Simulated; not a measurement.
# TiSeS (model structure): what the settings do to the optical spectrum

Settings are changed, step by step, from a base run on TiSeS (model structure). The structure is a model built here, which may or may not match a known phase.

Main program and level: unnamed code; DFT, PBE, plane-wave PAW, default files, scalar-relativistic, independent-particle optical response without local fields.

## 1. The starting structure

The cell holds 3 atoms: 1 Se, 1 Ti and 1 S. Cell: a = 3.551 Å, b = 3.551 Å, c = 29.611 Å, α = 90.0°, β = 90.0°, γ = 120.0°. The S of the upper face replaced by Se in a single layer of TiS2. Vacuum lies along c. The height across the vacuum is the one that the program set for its solve, not the one typed.

Structure file:

```cif
data_structure
_symmetry_space_group_name_H-M 'P 1'
_symmetry_Int_Tables_number 1
_cell_length_a 3.5507
_cell_length_b 3.5507
_cell_length_c 29.6109
_cell_angle_alpha 90.000
_cell_angle_beta 90.000
_cell_angle_gamma 120.000
_cell_volume 323.31
loop_
_atom_site_label
_atom_site_type_symbol
_atom_site_fract_x
_atom_site_fract_y
_atom_site_fract_z
_atom_site_occupancy
Se1 Se 0.66667 0.33333 0.36656 1
Ti2 Ti 0.00000 0.00000 0.31757 1
S3 S 0.33333 0.66667 0.26844 1
```

## 2. Relaxation

Spectra hang on bond lengths, so the cell is first brought to its minimum.

This step: DFT, PBE, plane-wave PAW, default files, scalar-relativistic, relaxation.

input.yaml reads:

```yaml
crystal:
  lattice:
    - [3.55073497, 0.0, 0.0]
    - [-1.77536749, 3.07502668, 0.0]
    - [0.0, 0.0, 18.80316428]
  atoms:
    - { symbol: Se, position: [0.66666667, 0.33333333, 0.57725939] }
    - { symbol: Ti, position: [0.0, 0.0, 0.50009571] }
    - { symbol: S, position: [0.33333333, 0.66666667, 0.42274061] }
  periodic: [true, true, false]
kpoints:
  mp_grid: { grid: [7, 7, 1] }
scf:
  occupations: { method: fermi_dirac, width: 0.05 }
hamiltonian:
  xc: pbe
  pseudopotentials: { kind: paw }
output:
  forces: true
  stress: true
relax:
  f_tol: 0.02
  max_steps: 50
  cell: {}
```

On the command line:

```bash
$ dft run input.yaml --threads 4 --pin off --max-ram 8192MiB --backend cpu --events-out ev --progress --plain --runs-dir out
```

Numbers of over 12 decimals in the logs are rounded to 6 here.

Log:

```text
[...]
F+E_penalty+E_count = -8874.46533705 eV   max|allowed force component| = 4.718e-3 eV/Å   (the final SCF, on the basis selected at the relaxed cell)
  cell:  # Å, volume = 308.5912 Å³
    - [3.468972, 2.8202779705364667e-9, 0]
    - [-1.734486, 3.004218, 0]
    - [0, 0, 29.610884]
  atoms:
    - { symbol: Se, position: [0.666667, 0.333333, 0.369369] }
    - { symbol: Ti, position: [1.0150099337189268e-18, 0, 0.314276] }
    - { symbol: S, position: [0.333333, 0.666667, 0.268928] }
[key lines of the parts left out:]
SCF converged after 6 iterations
Free energy (F): -8874.465337 eV
Fermi energy:    -5.441639 eV
P = ½ c Tr σ = -0.0026 N/m
```

It took 21 s on 4 threads of AMD EPYC 7R43, shared host; peak memory 0.63 GiB; 55 s of CPU time.

With the open boundary the program solves in a cell lengthened to 29.6 Å along the normal; volumes below are of that cell.

Step by step:

| step | energy less that of the first step (eV) | largest force component (eV/Å) | volume (Å³) |
| --- | --- | --- | --- |
| 1 | 0.0000 | 1.7816 | 323.31 |
| 2 | -0.1607 | 0.3001 | 312.36 |
| 3 | -0.1638 | 0.2812 | 308.89 |
| 4 | -0.1681 | 0.0238 | 308.78 |
| 5 | -0.1682 | 0.0046 | 308.59 |
| 6* | -0.1680 | 0.0047 | 308.59 |

Relaxation steps marked * repeat the geometry before them on a plane-wave basis chosen anew for their cell, so energy and pressure can jump there.

The run keeps the 6 symmetry operations that it works with, so distortions that break them were not tested.

| cell as run | before | after | change |
| --- | --- | --- | --- |
| a (Å) | 3.551 | 3.469 | -2.3 % |
| b (Å) | 3.551 | 3.469 | -2.3 % |

The atoms that moved most (Å, along periodic axes as changes of fractional coordinates times the final cell, across vacuum about the mean position):

| atom | dx | dy | dz | length |
| --- | --- | --- | --- | --- |
| Ti2 | 0.000 | 0.000 | -0.097 | 0.097 |
| Se1 | 0.000 | 0.000 | 0.083 | 0.083 |
| S3 | 0.000 | 0.000 | 0.014 | 0.014 |

The relaxed structure:

```cif
data_structure
_symmetry_space_group_name_H-M 'P 1'
_symmetry_Int_Tables_number 1
_cell_length_a 3.4690
_cell_length_b 3.4690
_cell_length_c 29.6109
_cell_angle_alpha 90.000
_cell_angle_beta 90.000
_cell_angle_gamma 120.000
_cell_volume 308.59
loop_
_atom_site_label
_atom_site_type_symbol
_atom_site_fract_x
_atom_site_fract_y
_atom_site_fract_z
_atom_site_occupancy
Se1 Se 0.66667 0.33333 0.36937 1
Ti2 Ti 0.00000 0.00000 0.31428 1
S3 S 0.33333 0.66667 0.26893 1
```

The relaxation ends with a largest force component of 0.0047 eV/Å.

## 3. Spectrum

The spectrum is a sum over vertical transitions between filled and empty bands at the fixed density, so many empty bands are needed.

This step: DFT, PBE, plane-wave PAW, default files, scalar-relativistic, independent-particle optical response without local fields.

input.yaml reads:

```yaml
crystal:
  lattice:
    - [3.4689719767, 2.8e-09, 0.0]
    - [-1.7344859908, 3.0042178555, 0.0]
    - [0.0, 0.0, 29.6108840094]
  atoms:
    - { symbol: Se, position: [0.6666666667, 0.3333333333, 0.3693694669] }
    - { symbol: Ti, position: [0.0, 0.0, 0.3142761663] }
    - { symbol: S, position: [0.3333333333, 0.6666666667, 0.2689279564] }
  periodic: [true, true, false]
kpoints:
  mp_grid: { grid: [10, 10, 1] }
scf:
  occupations: { method: fermi_dirac, width: 0.05 }
hamiltonian:
  xc: pbe
  pseudopotentials: { kind: paw }
output:
  optics:
    e_range: [0, 15]
    de: 0.05
    sigma: 0.1
    drude_damping: 0.1
    nscf_kmesh: { grid: [27, 27, 1] }
    bands: { spectra_wanted_up_to: 15 }
```

Log:

```text
[...]
Crystal: 3 atoms, lattice volume = 308.591 Å³
Basis set: ecut = 420 eV, 6021 PW (Γ)
Bands: 21, of which v1, the nominal top of the filled ones, is band 17 counted from 1 (16 counted from 0)
[...]
k-points: 14 of 100 (time reversal used)
[...]
SCF 1 converged in 11 iterations: F = -8874.469008 eV  dr2 = 2.46e-12
[...]
SCF converged after 11 iterations
Free energy (F): -8874.469008 eV
[...]
Fermi energy:    -5.462883 eV
[...]
(head of the table of spectra)
# intraband_term = drude
# n_periodic_directions = 2
# eps1_interband_at_0(xx yy zz xy xz yz) = 14.981766 14.981766 2.599411 0.000000 0.000000 -0.000000
# eps1_interband_at_0_completed(xx yy zz) = 14.989109 14.989109 2.606749
# k_sum = mesh_cells
# eps2_relative_error = 0.0009
# drude_weight_relative_error = 0.0055
# eps1_interband_at_0_relative_error = 0.0037
# f_sum_interband_n_eff(xx yy zz) = 18.216736 18.216736 18.461538
# f_sum_interband_n_eff_momentum_only(xx yy zz) = 17.880519 17.880519 18.147012
# fermi_ev = -5.436029
# fermi_mp_grid = 27 27 1
# fermi_mp_shift = 0 0 0
# occupation_method = fermi_dirac
# smearing_width_ev = 5e-2
# drude_damping_ev = 1e-1
# drude_plasma_energy_squared_ev2(xx yy zz xy xz yz) = 1.125748 1.125748 0.000000 0.000000 0.000000 0.000000
# drude_plasma_energy_ev(xx yy zz) = 1.061013 1.061013 0.000000
# f_sum_intraband_n_eff(xx yy zz) = 0.251948 0.251948 0.000000
# f_sum_n_eff(xx yy zz) = 18.468684 18.468684 18.461538 of n_electrons = 34.000000
```

Wall time 3.2 min (4 threads); peak memory 3.2 GiB.

Numbers from this step:

```
strongest absorbance peak                           : 1.261 eV
peak absorbance                                     : 18.68 %
bands summed                                        : 80
spectra valid up to                                 : 22.50 eV
program's estimate of the k-sum error in Im epsilon : 0.09 %
electrons in the f-sum                              : 18.47
```

The absorbance of the free sheet, E ∥ x or y has structure finer than the step of the table below, so its rows give means over 0.25 eV, whole bins alone (the curve runs from 0.3 to 15 eV). Peaks (eV: height): 1.250: 18.6, 3.850: 16.5, 5.500: 10.9, 7.650: 8.44, 10.100: 15.8.

Table of absorbance of the free sheet, E ∥ x or y by photon energy; means over each step:

| photon energy (eV) | absorbance of the free sheet, E ∥ x or y (%) |
| --- | --- |
| 0.50 | 1.80 |
| 0.75 | 4.33 |
| 1.00 | 6.77 |
| 1.25 | 15.8 |
| 1.50 | 8.62 |
| 1.75 | 4.52 |
| 2.00 | 3.56 |
| 2.25 | 4.10 |
| 2.50 | 6.29 |
| 2.75 | 6.28 |
| 3.00 | 5.87 |
| 3.25 | 7.43 |
| 3.50 | 8.21 |
| 3.75 | 12.7 |
| 4.00 | 13.8 |
| 4.25 | 12.9 |
| 4.50 | 13.0 |
| 4.75 | 12.6 |
| 5.00 | 9.59 |
| 5.25 | 6.91 |
| 5.50 | 9.61 |
| 5.75 | 6.83 |
| 6.00 | 5.52 |
| 6.25 | 4.40 |
| 6.50 | 4.28 |
| 6.75 | 2.84 |
| 7.00 | 3.29 |
| 7.25 | 4.36 |
| 7.50 | 6.59 |
| 7.75 | 7.57 |
| 8.00 | 5.96 |
| 8.25 | 6.16 |
| 8.50 | 7.76 |
| 8.75 | 11.0 |
| 9.00 | 10.9 |
| 9.25 | 11.1 |
| 9.50 | 11.3 |
| 9.75 | 11.4 |
| 10.00 | 13.8 |
| 10.25 | 14.1 |
| 10.50 | 13.2 |
| 10.75 | 11.7 |
| 11.00 | 10.5 |
| 11.25 | 9.90 |
| 11.50 | 10.2 |
| 11.75 | 9.14 |
| 12.00 | 9.05 |
| 12.25 | 9.84 |
| 12.50 | 9.41 |
| 12.75 | 8.10 |
| 13.00 | 7.50 |
| 13.25 | 7.39 |
| 13.50 | 8.10 |
| 13.75 | 7.45 |
| 14.00 | 6.29 |
| 14.25 | 5.99 |
| 14.50 | 5.04 |
| 14.75 | 5.12 |

## 4. Sum at the mesh points, 25×25×1

How good is the plain sum over mesh points?

input.yaml: that of step 3 with these lines changed.

```diff
@@ -23,3 +23,4 @@
     drude_damping: 0.1
-    nscf_kmesh: { grid: [27, 27, 1] }
+    nscf_kmesh: { grid: [25, 25, 1] }
+    kdotp_interpolation: "off"
     bands: { spectra_wanted_up_to: 15 }
```

Log:

```text
[...]
Crystal: 3 atoms, lattice volume = 308.591 Å³
Basis set: ecut = 420 eV, 6021 PW (Γ)
Bands: 21, of which v1, the nominal top of the filled ones, is band 17 counted from 1 (16 counted from 0)
[...]
k-points: 14 of 100 (time reversal used)
[...]
SCF 1 converged in 11 iterations: F = -8874.469008 eV  dr2 = 2.46e-12
[...]
SCF converged after 11 iterations
Free energy (F): -8874.469008 eV
[...]
Fermi energy:    -5.462883 eV
[...]
(head of the table of spectra)
# intraband_term = drude
# n_periodic_directions = 2
[...]
# eps1_interband_at_0_completed(xx yy zz) = 13.248683 13.248683 2.606566
# k_sum = mesh_points (output.optics.kdotp_interpolation: off)
# f_sum_interband_n_eff(xx yy zz) = 18.206449 18.206449 18.460261
# f_sum_interband_n_eff_momentum_only(xx yy zz) = 17.870056 17.870056 18.146376
# fermi_ev = -5.434143
# fermi_mp_grid = 25 25 1
# fermi_mp_shift = 0 0 0
# occupation_method = fermi_dirac
# smearing_width_ev = 5e-2
# intraband_participation_number = 17.402417 of 625 mesh points
# intraband_mesh_spread = 1.764952
# drude_damping_ev = 1e-1
[...]
# drude_plasma_energy_ev(xx yy zz) = 1.115204 1.115204 0.000000
# intraband_mesh_error_estimate(xx yy zz lowest highest) = -0.008579 -0.008579 none -0.008579 -0.008579
# f_sum_intraband_n_eff(xx yy zz) = 0.278341 0.278341 0.000000
# f_sum_n_eff(xx yy zz) = 18.484790 18.484790 18.460261 of n_electrons = 34.000000
```

Elapsed: 1.7 min, on 4 threads; peak memory 1.7 GiB.

Numbers from this step:

```
spectra valid up to    : 22.52 eV
electrons in the f-sum : 18.48
```

The sum runs over mesh points 0.08 Å⁻¹ apart with no interpolation, so peaks are partly noise of the mesh, and the Drude plasma energy, a sum over the Fermi surface, isn't converged.

The absorbance of the free sheet has structure finer than the step of the table below, so its rows give means over 0.5 eV, whole bins alone (the curve runs from 0.3 to 15 eV). Peaks (eV: height): base run 1.25: 18.6, 3.85: 16.5, 5.50: 10.9, 7.65: 8.44, 10.10: 15.8; sum at the mesh points, 25×25×1 1.35: 16.8, 3.85: 16.5, 4.35: 14.5, 8.70: 11.8, 9.25: 12.4, 10.15: 15.4, 12.30: 11.0.

The runs together. Table of absorbance of the free sheet by photon energy; means over each step:

| photon energy (eV) | base run (%) | sum at the mesh points, 25×25×1 (%) |
| --- | --- | --- |
| 1.0 | 8.36 | 8.13 |
| 1.5 | 9.70 | 9.45 |
| 2.0 | 3.74 | 3.98 |
| 2.5 | 5.85 | 5.90 |
| 3.0 | 6.05 | 6.09 |
| 3.5 | 8.76 | 8.75 |
| 4.0 | 13.8 | 13.7 |
| 4.5 | 13.0 | 13.1 |
| 5.0 | 9.61 | 9.59 |
| 5.5 | 8.34 | 8.36 |
| 6.0 | 5.60 | 5.60 |
| 6.5 | 3.88 | 3.87 |
| 7.0 | 3.35 | 3.35 |
| 7.5 | 6.51 | 6.58 |
| 8.0 | 6.22 | 6.10 |
| 8.5 | 8.19 | 8.25 |
| 9.0 | 11.0 | 10.9 |
| 9.5 | 11.2 | 11.0 |
| 10.0 | 13.6 | 13.7 |
| 10.5 | 13.0 | 13.1 |
| 11.0 | 10.7 | 10.6 |
| 11.5 | 9.74 | 9.70 |
| 12.0 | 9.09 | 9.09 |
| 12.5 | 9.39 | 9.49 |
| 13.0 | 7.58 | 7.54 |
| 13.5 | 7.79 | 7.80 |
| 14.0 | 6.53 | 6.44 |
| 14.5 | 5.20 | 5.24 |

## 5. Norm-conserving files

Against step 3, at the same geometry, the potentials and the cutoff change.

Another family of potentials for the same physics.

This step: DFT, PBE, plane waves, norm-conserving files, scalar-relativistic, independent-particle optical response without local fields.

input.yaml: that of step 4 with these lines changed.

```diff
@@ -16,3 +16,3 @@
   xc: pbe
-  pseudopotentials: { kind: paw }
+  pseudopotentials: { kind: nc }
 output:
@@ -23,4 +23,3 @@
     drude_damping: 0.1
-    nscf_kmesh: { grid: [25, 25, 1] }
-    kdotp_interpolation: "off"
+    nscf_kmesh: { grid: [27, 27, 1] }
     bands: { spectra_wanted_up_to: 15 }
```

The cutoff isn't typed and follows the default for these files.

Log:

```text
[...]
Crystal: 3 atoms, lattice volume = 308.591 Å³
Basis set: ecut = 1170.089609 eV, 28149 PW (Γ)
Bands: 21, of which v1, the nominal top of the filled ones, is band 17 counted from 1 (16 counted from 0)
[...]
k-points: 14 of 100 (time reversal used)
[...]
SCF 1 converged in 10 iterations: F = -5220.411341 eV  dr2 = 1.52e-8
[...]
SCF converged after 10 iterations
Free energy (F): -5220.411341 eV
[...]
Fermi energy:    -5.472932 eV
[...]
(head of the table of spectra)
# intraband_term = drude
# n_periodic_directions = 2
[...]
# eps1_interband_at_0_completed(xx yy zz) = 14.981525 14.981525 2.610182
# k_sum = mesh_cells
# eps2_relative_error = 0.0007
# drude_weight_relative_error = 0.0045
# eps1_interband_at_0_relative_error = 0.0037
# f_sum_interband_n_eff(xx yy zz) = 19.106672 19.106672 19.340734
# f_sum_interband_n_eff_momentum_only(xx yy zz) = 24.269737 24.269737 24.552919
# fermi_ev = -5.445939
# fermi_mp_grid = 27 27 1
# fermi_mp_shift = 0 0 0
# occupation_method = fermi_dirac
# smearing_width_ev = 5e-2
# drude_damping_ev = 1e-1
[...]
# drude_plasma_energy_ev(xx yy zz) = 1.061603 1.061603 0.000000
# f_sum_intraband_n_eff(xx yy zz) = 0.252228 0.252228 0.000000
# f_sum_n_eff(xx yy zz) = 19.358900 19.358900 19.340734 of n_electrons = 34.000000
```

Elapsed: 9.8 min, on 4 threads; peak memory 6.9 GiB.

This step gave:

```
strongest absorbance peak                           : 1.260 eV
peak absorbance                                     : 18.65 %
spectra valid up to                                 : 22.60 eV
program's estimate of the k-sum error in Im epsilon : 0.07 %
electrons in the f-sum                              : 19.36
```

The absorbance of the free sheet has structure finer than the step of the table below, so its rows give means over 0.5 eV, whole bins alone (the curve runs from 0.3 to 15 eV). Peaks (eV: height): base run 1.25: 18.6, 3.85: 16.5, 5.50: 10.9, 7.65: 8.44, 10.10: 15.8; norm-conserving files 1.25: 18.6, 3.85: 16.4, 5.50: 10.9, 7.65: 8.49, 10.10: 15.6.

The runs together. Absorbance of the free sheet against photon energy; means over each step:

| photon energy (eV) | base run (%) | norm-conserving files (%) |
| --- | --- | --- |
| 1.0 | 8.36 | 8.38 |
| 1.5 | 9.70 | 9.66 |
| 2.0 | 3.74 | 3.73 |
| 2.5 | 5.85 | 5.84 |
| 3.0 | 6.05 | 6.06 |
| 3.5 | 8.76 | 8.74 |
| 4.0 | 13.8 | 13.8 |
| 4.5 | 13.0 | 13.1 |
| 5.0 | 9.61 | 9.60 |
| 5.5 | 8.34 | 8.36 |
| 6.0 | 5.60 | 5.63 |
| 6.5 | 3.88 | 3.90 |
| 7.0 | 3.35 | 3.33 |
| 7.5 | 6.51 | 6.50 |
| 8.0 | 6.22 | 6.22 |
| 8.5 | 8.19 | 8.10 |
| 9.0 | 11.0 | 10.9 |
| 9.5 | 11.2 | 11.1 |
| 10.0 | 13.6 | 13.5 |
| 10.5 | 13.0 | 13.0 |
| 11.0 | 10.7 | 10.6 |
| 11.5 | 9.74 | 9.74 |
| 12.0 | 9.09 | 9.03 |
| 12.5 | 9.39 | 9.34 |
| 13.0 | 7.58 | 7.58 |
| 13.5 | 7.79 | 7.81 |
| 14.0 | 6.53 | 6.51 |
| 14.5 | 5.20 | 5.20 |

The strongest peak stays at 1.26 eV, at 3.1 times the base run's time.

## 6. Outcome

```
strongest absorbance peak : 1.26 eV
peak absorbance           : 18.7 %
```

In the base run the highest peak of the absorbance, the carriers’ rise at the lowest energies apart, is 18.7 % of normally incident light, at 1.26 eV (E ∥ x, up to 15 eV). The carriers' damping of 0.1 eV is typed, not computed; it shapes the response at the lowest energies. The run has no spin polarisation; magnetic order or correlation, untested here, could change the spectrum. In the base run the cell is 29.6 Å high, and the in-plane polarisability is (ε − 1) times that height over 4π; a run in another cell uses its own height. The Fermi-Dirac width of 0.05 eV acts as an electron temperature of 580 K in the carriers' term.

[Logs are printed without paths, hosts, clocks, repeated set-up lines and the standing remarks that a program may print on its own settings, such as how far it seeks lower states.]

[Hosts, paths, dates, database ids (printed as entryN), source tags and the programs' standing remarks are cut or masked in the printed files.]
